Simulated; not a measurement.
**RbFeS2: parallel and opposed starts**

Wanted: the moments of RbFeS2 and the energy of each order that was tried.

Main program and level: unnamed code; r²SCAN with U = 1.35 eV on Fe d; plane-wave spin-polarised DFT, collinear, default PAW files, self-consistent single point.

In doubt: couplings from runs with rigid moments are approximate, which bears on exchange couplings and what follows from them.

## (1) Starting point

Symmetry: Immm, No. 71, orthorhombic system. Conventional cell: a = 5.349 Å, b = 6.812 Å, c = 11.531 Å, α = 90.00°, β = 90.00°, γ = 90.00°. Nearest to Rb lie 10 S at 3.34 to 4.14 Å and 6 Fe at 3.99 to 4.17 Å and 1 Rb at 4.01 Å. Nearest to Fe lie 4 S at 2.20 to 2.21 Å. Nearest to S lie 2 Fe at 2.21 Å and 4 Rb at 3.34 to 3.41 Å. S has 2 Fe at 2.20 Å and 6 Rb at 3.73 to 4.14 Å nearest. Farther neighbours and most contacts between anions are not listed.

## (2) Run 1 (ferro ++)

All moments start parallel, the simplest order.

Input file input.yaml:

```yaml
crystal:
  lattice:
    - [-2.67465315, 3.40603476, 5.76537869]
    - [2.67465315, -3.40603476, 5.76537869]
    - [2.67465315, 3.40603476, -5.76537869]
  atoms:
    - { symbol: Rb, position: [0.3260686, 0.3260686, 0.0] }
    - { symbol: Rb, position: [0.6739314, 0.6739314, 0.0] }
    - { symbol: Fe, position: [0.0, 0.25015677, 0.25015677], spin: 4.0 }
    - { symbol: Fe, position: [0.0, 0.74984323, 0.74984323], spin: 4.0 }
    - { symbol: S, position: [0.15294762, 0.65294762, 0.5] }
    - { symbol: S, position: [0.84705238, 0.34705238, 0.5] }
    - { symbol: S, position: [0.74446458, 0.0, 0.74446458] }
    - { symbol: S, position: [0.25553542, 0.0, 0.25553542] }
magnetization:
  spin_polarized: true
kpoints:
  mp_grid: { grid: [6, 6, 6] }
hamiltonian:
  xc: r2scan
  hubbard:
    sites: [{ species: Fe, l: d, u_eff: 1.35 }]
    projectors: ortho-atomic
scf:
  occupations: { method: fermi_dirac, width: 0.02 }
checkpoint:
  write: ground.run
  compress: false
  write_wavefunctions: false
  write_every: 100000
```

Run with:

```
$ dft run input.yaml --threads 4 --pin off --max-ram 8192MiB --backend cpu --events-out ev --progress --plain --runs-dir out
```

Numbers of over 12 decimals in the logs are rounded to 6 here.

Output:

```text
Engine: dft, aarch64-unknown-linux-gnu
Pseudopotentials: kind: paw
Pseudopotential: Rb, paw, valence charge 9, recommended cutoff 500 eV (meta_gga), Rb.paw
Pseudopotential: Fe, paw, valence charge 16, recommended cutoff 500 eV (meta_gga), Fe.paw
Pseudopotential: S, paw, valence charge 6, recommended cutoff 500 eV (meta_gga), S.paw
Functional definition: r2SCAN
  parameter k0 = 0.174
  parameter k1 = 0.065
  parameter a1 = 4.9479
  exchange = r2scan_x(k0 = k0, k1 = k1, a1 = a1)
  correlation = r2scan_c
Crystal: 8 atoms, lattice volume = 210.090 Å³
Basis set: ecut = 500 eV, 5277 PW (Γ), exchange–correlation on 216×216×216 points (64 copies of the dense FFT grid, shifted against one another)
Bands: 50, of which v1, the nominal top of the filled ones, is band 37 counted from 1 (36 counted from 0)
Symmetry: 8 space group operations
Space group: Immm (ITA 71), of the structure as read, at distance tolerance 5.9e-5 Å
Magnetic group: BNS 71.533 (UNI 631), of the structure as read, at distance tolerance 5.9e-5 Å
k-points: 46 of 216
Non-local potential: Rb, projectors of the file, l = 0: 3, l = 1: 2, l = 2: 2
Non-local potential: Fe, projectors of the file, l = 0: 3, l = 1: 2, l = 2: 3, l = 3: 1
Non-local potential: S, projectors of the file, l = 0: 2, l = 1: 2, l = 2: 2
PAW form: soft (Blöchl's): semilocal exchange-correlation on the pseudo side does not see the compensation charge
PAW frozen core: Rb, regenerated for the run's functional (the file was generated under x = pbe(κ = 0.804, μ = 0.219515), c = pbe(β = 0.066725))
PAW frozen core: Fe, regenerated for the run's functional (the file was generated under x = pbe(κ = 0.804, μ = 0.219515), c = pbe(β = 0.066725))
PAW frozen core: S, regenerated for the run's functional (the file was generated under x = pbe(κ = 0.804, μ = 0.219515), c = pbe(β = 0.066725))
PAW one-centre angular grid: Rb, 302 points (default); XC on 160 Gauss nodes
PAW one-centre angular grid: Fe, 590 points (default); XC on 160 Gauss nodes
PAW one-centre angular grid: S, 302 points (default); XC on 160 Gauss nodes
Initial density: superposition of atomic densities (chi_scale 0.1, normalization cell, long waves kept (reshape's long-wave potential 0.01 eV rms))
Starting moments: Σ|m| = 8 μB on 2 of 8 sites
Initial wavefunctions: pseudopotential atomic-orbital guess
Functional: x = r2scan, c = r2scan; τ floored in thin density (d = 2e-4 eV/Å³)
SCF iter   1: F=—  HF=-19155.539364 eV  |F-HF|=—  |Δ(HF+E_count)|=         —  Δρ=2.38e-2 (↑1.50e-2 ↓2.38e-2)  dr2=3.33e0  dr2_τ=8.16e-2  dr2_m=2.38e-1  M=8.987 μB ∫|m|=9.061 μB  β_m=1.00  ethr=3.10e-3  ⟨swp⟩=7.9  Hψ=19936  notcnv=0  defer=2
preconditioner: auto → Kerker (q_TF=auto, 2.293 Å⁻¹)  [metal: Δε(μ)=0.007 eV  Ē_g=10.904 eV  σ=0.020 eV  W_gap=0.09  n_scr=46 (ndim 8)  ℏωp=18.8 eV  f_vac=0.000  D(μ)=2.94/eV (n_scr^D=14)]
[...]
SCF iter   4: F=—  HF=-19156.204972 eV  |F-HF|=—  |Δ(HF+E_count)|=   1.18e-2  Δρ=6.01e-3 (↑3.80e-3 ↓6.01e-3)  dr2=1.20e-1  dr2_τ=4.03e-3  dr2_m=2.60e-2  M=8.893 μB ∫|m|=9.045 μB  β_m=0.30  ethr=9.81e-4  ⟨swp⟩=2.9  Hψ=7823  notcnv=0  defer=478  κ⁻¹=1.4e-3(r=3)
SCF iter   5: F=—  HF=-19156.307740 eV  |F-HF|=—  |Δ(HF+E_count)|=   1.03e-1  Δρ=3.71e-3 (↑3.71e-3 ↓1.56e-3)  dr2=5.54e-2  dr2_τ=6.00e-4  dr2_m=6.95e-3  M=8.968 μB ∫|m|=9.125 μB  β_m=1.00  ethr=1.63e-4  ⟨swp⟩=3.3  Hψ=8292  notcnv=0  defer=472  κ⁻¹=3.8e-4(r=4)
SCF iter   6: F=—  HF=-19156.374943 eV  |F-HF|=—  |Δ(HF+E_count)|=   6.72e-2  Δρ=1.76e-3 (↑1.76e-3 ↓1.22e-3)  dr2=9.81e-3  dr2_τ=1.75e-4  dr2_m=2.51e-3  M=8.958 μB ∫|m|=9.130 μB  β_m=0.30  ethr=7.48e-5  ⟨swp⟩=2.8  Hψ=8604  notcnv=0  defer=472  κ⁻¹=2.6e-4(r=5)
SCF iter   7: F=—  HF=-19156.398724 eV  |F-HF|=—  |Δ(HF+E_count)|=   2.38e-2  Δρ=1.66e-3 (↑1.66e-3 ↓7.14e-4)  dr2=8.24e-3  dr2_τ=5.59e-5  dr2_m=1.09e-3  M=8.977 μB ∫|m|=9.148 μB  β_m=1.00  ethr=1.33e-5  ⟨swp⟩=2.0  Hψ=8260  notcnv=0  defer=472  κ⁻¹=4.4e-5(r=6)
SCF iter   8: F=—  HF=-19156.412968 eV  |F-HF|=—  |Δ(HF+E_count)|=   1.42e-2  Δρ=1.30e-3 (↑4.08e-4 ↓1.30e-3)  dr2=2.50e-3  dr2_τ=6.07e-5  dr2_m=1.23e-3  M=8.954 μB ∫|m|=9.129 μB  β_m=0.30  ethr=1.11e-5  ⟨swp⟩=2.0  Hψ=7337  notcnv=0  defer=472  κ⁻¹=4.1e-5(r=7)
SCF iter   9: F=—  HF=-19156.417065 eV  |F-HF|=—  |Δ(HF+E_count)|=   4.10e-3  Δρ=1.23e-3 (↑2.58e-4 ↓1.23e-3)  dr2=2.51e-3  dr2_τ=3.59e-5  dr2_m=1.01e-3  M=8.949 μB ∫|m|=9.126 μB  β_m=1.20  ethr=3.38e-6  ⟨swp⟩=2.7  Hψ=7901  notcnv=0  defer=472
Mixer restart at iter 9: flushing history
spin-set hold released at iteration 9 (site moments contracting): the magnetisation degrees of freedom join the quasi-Newton model from the next iteration; the mixer history was flushed
[...]
SCF 1 converged in 33 iterations: F = -19156.417427 eV  dr2 = 1.41e-8
[...]
Following the negative reading down, search 1: the free energy F (with its fill's electron-count term) along its direction. At the converged state itself: F - F(close) = -3.020e-10 eV
  point 1 (+, 4.0e-4 eV away): F - F(close) = -1.206e-4 eV
  point 2 (+, 1.6e-3 eV away): F - F(close) = -5.099e-4 eV
  point 3 (+, 6.4e-3 eV away): F - F(close) = -2.219e-3 eV
  point 4 (+, 2.6e-2 eV away): F - F(close) = -9.418e-3 eV
  point 5 (+, 1.0e-1 eV away): F - F(close) = -3.355e-2 eV
  point 6 (+, 4.1e-1 eV away): F - F(close) = -9.917e-2 eV
  point 7 (+, 1.6e0 eV away): F - F(close) = -2.122e-2 eV
  point 8 (-, 2.6e-2 eV away): F - F(close) = -3.144e-3 eV
  point 9 (-, 1.0e-1 eV away): F - F(close) = +2.338e-3 eV
[...]
Starting moments: Σ|m| = 8 μB on 2 of 8 sites; this step starts from the density that it was given
[...]
spin=Collinear: Kerker preconditioning applied to the charge; magnetization (m = ρ↑ − ρ↓) channel mixes plain (no charge-response kernel on spin).
[...]
SCF 2 converged in 14 iterations: F = -19156.546091 eV  dr2 = 9.17e-8
The result is that of the SCF that stage 1 started: 0.13 eV lower in free energy than the state whose close was followed first; 33 iterations were spent on what was left
Symmetry: 4 space group operations
k-points: 68 of 216
[...]
spin=Collinear: Kerker preconditioning applied to the charge; magnetization (m = ρ↑ − ρ↓) channel mixes plain (no charge-response kernel on spin).
[...]
SCF 3 converged in 6 iterations: F = -19156.546091 eV  dr2 = 2.32e-8
```

Elapsed: 8.3 min, on 4 threads of Arm Neoverse V2, shared host; peak memory 4.7 GiB.

In the SCF lines HF is the Harris–Foulkes energy and dr2 the Hartree energy of the density residual, in eV; the loop may stop once dr2 is under the threshold and the program's other checks hold. Hψ counts applications of the Hamiltonian.

The run was cut off at the time limit after its SCF loop had closed; no result of it is taken.

## (3) Order 2, typed as antiferro +−

Opposed moments come next; the k mesh has the same density, so that energies compare.

input.yaml, as its differences from that of step 2:

```diff
@@ -9,3 +9,3 @@
     - { symbol: Fe, position: [0.0, 0.25015677, 0.25015677], spin: 4.0 }
-    - { symbol: Fe, position: [0.0, 0.74984323, 0.74984323], spin: 4.0 }
+    - { symbol: Fe, position: [0.0, 0.74984323, 0.74984323], spin: -4.0 }
     - { symbol: S, position: [0.15294762, 0.65294762, 0.5] }
```

Output:

```text
[...]
Crystal: 8 atoms, lattice volume = 210.090 Å³
Basis set: ecut = 500 eV, 5277 PW (Γ), exchange–correlation on 216×216×216 points (64 copies of the dense FFT grid, shifted against one another)
Bands: 50, of which v1, the nominal top of the filled ones, is band 37 counted from 1 (36 counted from 0)
[... 1 set-up line as in the run before ...]
[...]
k-points: 46 of 216 (time reversal used)
[...]
Starting moments: Σ|m| = 8 μB on 2 of 8 sites
Starting magnetic order: antiferromagnet; an inversion exchanges its spin sublattices: spin-degenerate at every k-point
[...]
SCF iter   1: F=—  HF=-19157.019485 eV  |F-HF|=—  |Δ(HF+E_count)|=         —  Δρ=1.76e-2 (↑1.76e-2 ↓1.76e-2)  dr2=2.86e0  dr2_τ=8.17e-2  dr2_m=1.05e-1  M=0.000 μB ∫|m|=7.714 μB  β_m=1.00  ethr=3.10e-3  ⟨swp⟩=7.8  Hψ=20351  notcnv=0  defer=7
[...]
spin=Collinear: Resta preconditioning applied to the charge; magnetization (m = ρ↑ − ρ↓) channel mixes plain (no charge-response kernel on spin).
SCF iter   2: F=—  HF=-19157.539933 eV  |F-HF|=—  |Δ(HF+E_count)|=   5.20e-1  Δρ=1.07e-2 (↑1.07e-2 ↓1.07e-2)  dr2=1.09e0  dr2_τ=5.05e-3  dr2_m=2.81e-2  M=0.000 μB ∫|m|=7.615 μB  β_m=0.30  ethr=3.10e-3  ⟨swp⟩=2.2  Hψ=7333  notcnv=0  defer=734  κ⁻¹=1.0e0(r=1)
[...]
SCF iter  16: F=-19157.862216 eV  HF=-19157.862216 eV  |F-HF|=4.58e-9  |Δ(HF+E_count)|=   8.92e-7  Δρ=3.54e-6 (↑3.54e-6 ↓3.46e-6)  dr2=7.43e-8  dr2_τ=6.64e-10  dr2_m=1.17e-8  M=0.000 μB ∫|m|=7.627 μB  ethr=1.35e-10  ⟨swp⟩=1.9  Hψ=12549  notcnv=0
SCF 1 converged in 16 iterations: F = -19157.862216 eV  dr2 = 7.43e-8
[...]
this state was not tested for a lower state beside it, because the mixer in use, unlike msr1, does not test its closes by its own steps (another_mixer; see scf.mixing.algorithm and scf.lower_state_search)
SCF converged after 16 iterations
Magnetization: 0.0000 μB (37.0000 up, 37.0000 down)
Absolute magnetization: 7.6381 μB (∫|ρ↑−ρ↓|, with the PAW one-centre terms)
[...]
Per-site moments (μB) at R_I (Å): [(5.290761951900994e-8, 1.376703), (5.290761974587807e-8, 1.376703), (3.303715, 0.905699), (-3.303723, 0.905699), (1.2809898879100828e-6, 0.912781), (1.2809898877585135e-6, 0.912781), (1.5337719782975868e-6, 0.905699), (1.5337719790536133e-6, 0.905699)]
Free energy (F): -19157.862216 eV
[...]
Internal energy: -19157.862216 eV  (E = F + TS)
E sigma→0 (E₀):  -19157.862216 eV
Fermi energy:    5.842019 eV
[...]
Occupation matrices written to <dir>
```

It took 65 s on 4 threads; peak memory 1.8 GiB.

Site moment by atom:

| atom | site moment (μB) |
| --- | --- |
| Rb1 | 0.00 |
| Rb2 | 0.00 |
| Fe3 | 3.30 |
| Fe4 | -3.30 |
| S5 | 0.00 |
| S6 | 0.00 |
| S7 | 0.00 |
| S8 | 0.00 |

The run ends antiferromagnetic, with moments up to 3.30 μB.

## (4) Start 3: antiferro q=(0,0,1/2) +−+−

Wavevectors q are in fractions of the reciprocal vectors of the first cell as typed.

The shells start from the occupation matrices of the lowest run so far, in the hope that the orders share one orbital state.

This order needs a doubled cell of 16 atoms.

Input file input.yaml:

```yaml
crystal:
  lattice:
    - [-2.67465315, 3.40603476, 5.76537869]
    - [2.67465315, -3.40603476, 5.76537869]
    - [5.3493063, 6.81206952, -11.53075738]
  atoms:
    - { symbol: Rb, position: [0.3260686, 0.3260686, 0.0] }
    - { symbol: Rb, position: [0.3260686, 0.3260686, 0.5] }
    - { symbol: Rb, position: [0.6739314, 0.6739314, 0.0] }
    - { symbol: Rb, position: [0.6739314, 0.6739314, 0.5] }
    - { symbol: Fe, position: [0.0, 0.25015677, 0.125078385], spin: 4.0 }
    - { symbol: Fe, position: [0.0, 0.25015677, 0.625078385], spin: -4.0 }
    - { symbol: Fe, position: [0.0, 0.74984323, 0.374921615], spin: 4.0 }
    - { symbol: Fe, position: [0.0, 0.74984323, 0.874921615], spin: -4.0 }
    - { symbol: S, position: [0.15294762, 0.65294762, 0.25] }
    - { symbol: S, position: [0.15294762, 0.65294762, 0.75] }
    - { symbol: S, position: [0.84705238, 0.34705238, 0.25] }
    - { symbol: S, position: [0.84705238, 0.34705238, 0.75] }
    - { symbol: S, position: [0.74446458, 0.0, 0.37223229] }
    - { symbol: S, position: [0.74446458, 0.0, 0.87223229] }
    - { symbol: S, position: [0.25553542, 0.0, 0.12776771] }
    - { symbol: S, position: [0.25553542, 0.0, 0.62776771] }
magnetization:
  spin_polarized: true
kpoints:
  mp_grid: { grid: [6, 6, 3] }
hamiltonian:
  xc: r2scan
  hubbard:
    occupation_matrices:
      a2_more:
        matrix:
          - [0.9695, 0.0, 0.0, -0.0032, 0.0]
          - [0.0, 0.9854, 0.0, 0.0, 0.0]
          - [0.0, 0.0, 0.9951, 0.0, 0.0]
          - [-0.0032, 0.0, 0.0, 0.9737, 0.0]
          - [0.0, 0.0, 0.0, 0.0, 0.9812]
      a2_less:
        matrix:
          - [0.3494, 0.0, 0.0, 0.0754, 0.0]
          - [0.0, 0.3693, 0.0, 0.0, 0.0]
          - [0.0, 0.0, 0.1765, 0.0, 0.0]
          - [0.0754, 0.0, 0.0, 0.2597, 0.0]
          - [0.0, 0.0, 0.0, 0.0, 0.4039]
      a3_more:
        matrix:
          - [0.9695, 0.0, 0.0, -0.0032, 0.0]
          - [0.0, 0.9854, 0.0, 0.0, 0.0]
          - [0.0, 0.0, 0.9951, 0.0, 0.0]
          - [-0.0032, 0.0, 0.0, 0.9737, 0.0]
          - [0.0, 0.0, 0.0, 0.0, 0.9812]
      a3_less:
        matrix:
          - [0.3494, 0.0, 0.0, 0.0754, 0.0]
          - [0.0, 0.3693, 0.0, 0.0, 0.0]
          - [0.0, 0.0, 0.1765, 0.0, 0.0]
          - [0.0754, 0.0, 0.0, 0.2597, 0.0]
          - [0.0, 0.0, 0.0, 0.0, 0.4039]
    sites:
      - { site: 4, l: d, u_eff: 1.35, starting_ns: [{ spin: up, occupation_matrix: a2_more }, { spin: down, occupation_matrix: a2_less }] }
      - { site: 5, l: d, u_eff: 1.35, starting_ns: [{ spin: up, occupation_matrix: a2_less }, { spin: down, occupation_matrix: a2_more }] }
      - { site: 6, l: d, u_eff: 1.35, starting_ns: [{ spin: up, occupation_matrix: a3_more }, { spin: down, occupation_matrix: a3_less }] }
      - { site: 7, l: d, u_eff: 1.35, starting_ns: [{ spin: up, occupation_matrix: a3_less }, { spin: down, occupation_matrix: a3_more }] }
    projectors: ortho-atomic
scf:
  occupations: { method: fermi_dirac, width: 0.02 }
  lower_state_search: "off"
checkpoint:
  write: ground.run
  compress: false
  write_wavefunctions: false
  write_every: 100000
```

Output:

```text
[...]
Crystal: 16 atoms, lattice volume = 420.179 Å³
Basis set: ecut = 500 eV, 10615 PW (Γ), exchange–correlation on 216×216×432 points (64 copies of the dense FFT grid, shifted against one another)
Bands: 99, of which v1, the nominal top of the filled ones, is band 74 counted from 1 (73 counted from 0)
[... 1 set-up line as in the run before ...]
[...]
k-points: 34 of 108
[...]
--- Specified on-site occupations, and those of the state reported ---
  electrons in the specified blocks: 25.8548 specified, 25.5737 found
  site 4 (l=d) ↓: largest change of an orbital's occupation 0.1351; electrons 1.5588 specified, 1.4566 found; spectral distance 0.0503
[...]
site 5 (l=d) ↑: largest change of an orbital's occupation 0.1351; electrons 1.5588 specified, 1.4566 found; spectral distance 0.0503
[...]
Occupation matrices written to <dir>
[key lines of the parts left out:]
SCF converged after 15 iterations
Magnetization: 0.0000 μB (74.0000 up, 74.0000 down)
Free energy (F): -38314.420712 eV
Fermi energy:    5.349256 eV
```

Wall time 80 s (4 threads); peak memory 4.5 GiB.

Site moment by atom:

| atom | site moment (μB) |
| --- | --- |
| Rb1 | 0.00 |
| Rb2 | 0.00 |
| Rb3 | 0.00 |
| Rb4 | 0.00 |
| Fe5 | 3.43 |
| Fe6 | -3.43 |
| Fe7 | 3.43 |
| Fe8 | -3.43 |
| S9 | 0.24 |
| S10 | -0.24 |
| S11 | 0.24 |
| S12 | -0.24 |
| S13 | 0.00 |
| S14 | 0.00 |
| S15 | 0.00 |
| S16 | 0.00 |

The run ends antiferromagnetic, with moments up to 3.43 μB.

## (5) Ranking

Lowest of the starts tried; no proof of the ground state. Ranking, by row:

| typed order | final state | order kept | energy over the lowest (meV an atom) | energy (meV a magnetic atom) | largest moment (μB) | net moment (μB a cell) | atoms |
| --- | --- | --- | --- | --- | --- | --- | --- |
| antiferro +- | antiferromagnetic | yes | 0 | 0 | 3.304 | 0 | 8 |
| antiferro q=(0,0,1/2) +-+- | antiferromagnetic | yes | 81.48 | 325.9 | 3.433 | 0 | 16 |

## (6) Outcome

| Quantity | Value |
| --- | --- |
| lowest state found | antiferromagnetic (typed antiferro +−) |
| largest site moment in that state | 3.30 μB |
| net moment a cell in that state | 0 μB |
| next state | antiferromagnetic, 326 meV a magnetic atom higher |

In words: Of the runs that finished, the antiferromagnetic state from the start «antiferro +−» lies lowest, with moments up to 3.30 μB, 326 meV a magnetic atom below the next, another antiferromagnetic state. The moments on Fe change by no more than 4 % between the orders, so they keep their size. A coupling run on the lowest state with moments reads a negative rotation (-2.1 meV a cell at q = (0.17, -0.17, 0.17) of its cell, a point of a coarse mesh), so another order, collinear or not, may lie lower; for orders in the ranking the self-consistent energies outweigh this reading. Not in the ranking, since the run did not finish: «ferro ++».

What this leaves open: Only 2 distinct collinear end states were compared; further patterns, canted and longer-period orders are not in the ranking. The cell is a computed entry of a database, at its computed volume; whether it is the phase that this substance takes at low temperature was not checked, so the results belong to this structure alone.

[Logs and program files are shortened in this print: banners, set-up blocks, solver, clock and traceback lines can be left out without a mark of their own.]

[Logs are printed without paths, hosts, clocks, repeated set-up lines and the standing remarks that a program may print on its own settings, such as how far it seeks lower states.]

[Hosts, paths, dates, database ids (printed as entryN), source tags and the programs' standing remarks are cut or masked in the printed files.]

[Where a cell is said to come from a database of computed structures, the database is the Materials Project.]
